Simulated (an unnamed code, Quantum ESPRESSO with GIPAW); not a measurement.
# C_Q, η_Q and the second-order shift of 43Ca in CaC2

A plane-wave PAW calculation (PBE, the unnamed code) gives this electric field gradient, in 10²¹ V/m² and Cartesian axes, at one Ca site of CaC2 (atom 1; CaC6; site symmetry -3m):

```
     -1.1782        0.0000        0.0000
      0.0000       -1.1782        0.0000
      0.0000        0.0000        2.3564
```

43Ca has spin 7/2, Q = -0.0408 barn and |γ|/2π = 2.8689 MHz/T. The cell is the R-3m form of a database entry, atoms relaxed, static and at 0 K. 

**Task.** Find C_Q, η_Q and ν_Q, and the shift and width of the central transition under fast MAS at 14.1 T and 18.8 T.

1. The tensor is symmetric and traceless. Its eigenvalues, ordered by size, are V_xx = -1.1782, V_yy = -1.1782 and V_zz = 2.3564.

2. η_Q = (V_xx − V_yy)/V_zz = 0.000.

3. C_Q = eQV_zz/h. One unit of 10²¹ V/m² with one barn gives 24.18 MHz, so C_Q = 24.18 × −0.0408 × 2.3564 = -2.325 MHz. A spectrum shows its size, not its sign.

4. ν_Q = 3C_Q/[2I(2I−1)] = 0.166 MHz in size, and P_Q = |C_Q|√(1 + η²/3) = 2.325 MHz.

5. The resonances lie at ν0 = 40.45 and 53.94 MHz, so ν_Q/ν0 is 0.004 at most and second order holds. The centre of gravity moves by δ_Q = −(3/40)(P_Q/ν0)² F × 10⁶ ppm, with F = [I(I+1) − 3/4]/[I²(2I−1)²] = 0.03401: -8.42 ppm at 14.1 T and -4.74 ppm at 18.8 T.

6. Summing the second-order term over orientations gives a full width of 18.0 ppm (0.73 kHz) and 10.2 ppm (0.55 kHz). In ppm both fall as 1/B²: (14.1/18.8)² = 0.562. The spinning rate must pass the static width for this shape to show cleanly.

Measured cost: 1.2 s on 2 threads of Arm Neoverse V2, shared host (unnamed code, SCF and fields at the nuclei, PBE, CaC2, 3 atoms, k-mesh 7×7×7, cutoff 420 eV).

[Banner, clock, file and message-heading lines were taken out of the pw.x and gipaw.x logs.]

[Logs are printed without paths, hosts, clocks, repeated set-up lines and the standing remarks that a program may print on its own settings, such as how far it seeks lower states.]

[Hosts, paths, dates, database ids (printed as entryN), source tags and the programs' standing remarks are cut or masked in the printed files.]

[This study's Quantum ESPRESSO runs used a patched development version (8.0dev).]
